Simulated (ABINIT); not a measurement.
An input for ABINIT 10.8.3 (Mg2Si (Fm-3m)):

```
acell 3*1.0 Angstrom
rprim 
  -0.000000000000 3.175000000000 3.175000000000
  3.175000000000 -0.000000000000 3.175000000000
  3.175000000000 3.175000000000 -0.000000000000
ntypat 2
znucl 12 14
natom 3
typat 1 1 2
xred 
  0.250000000000 0.250000000000 0.250000000000
  0.750000000000 0.750000000000 0.750000000000
  0.000000000000 0.000000000000 0.000000000000
pp_dirpath "pseudos"
pseudos "Mg.upf, Si.upf"
ecut 38
ngkpt 4 4 4
nshiftk 1
shiftk 0 0 0
kptopt 1
chksymbreak 0
istwfk *1
occopt 1
irdwfk 1
optdriver 4
nband 813
gwcalctyp 0
ecutsigx 38
symsigma 1
nkptgw 3
kptgw 
  0.0000000000 0.0000000000 0.0000000000
  0.5000000000 0.5000000000 0.0000000000
  0.5000000000 0.0000000000 0.0000000000
bdgw 
  10 16
  11 14
  11 15
ecuteps 14.35
irdscr 1
ppmodel 1
indata_prefix "in"
outdata_prefix "out"
tmpdata_prefix "tmp"
```

```sh
OMP_NUM_THREADS=1 mpirun -n 4 abinit run.abi > log
```

Q: Estimate wall time and host memory on 4 MPI ranks of Arm Neoverse V1, shared host.

It took 34 min; on shared hardware allow 17 min to 69 min. Peak host memory was 9.9 GiB.

[Paths, hosts, dates, memory and timing lines, banners, echoed tables and standing remarks are left out of the program output.]

[Logs are printed without paths, hosts, clocks, repeated set-up lines and the standing remarks that a program may print on its own settings, such as how far it seeks lower states.]

[Runs of the session that timed out or met a known fault of the program may be left out.]

[Hosts, paths, dates, database ids (printed as entryN), source tags and the programs' standing remarks are cut or masked in the printed files.]

[G0W0 gaps are taken among the corrected bands and points alone; a level outside them can change the order at an edge.]

[Where the unnamed code stands beside ABINIT at settings called matched, ABINIT's density can come from a denser mesh and the files from another edition; pairs whose starting gaps differed by over 0.03 eV were left out, so agreement reads better than it is.]
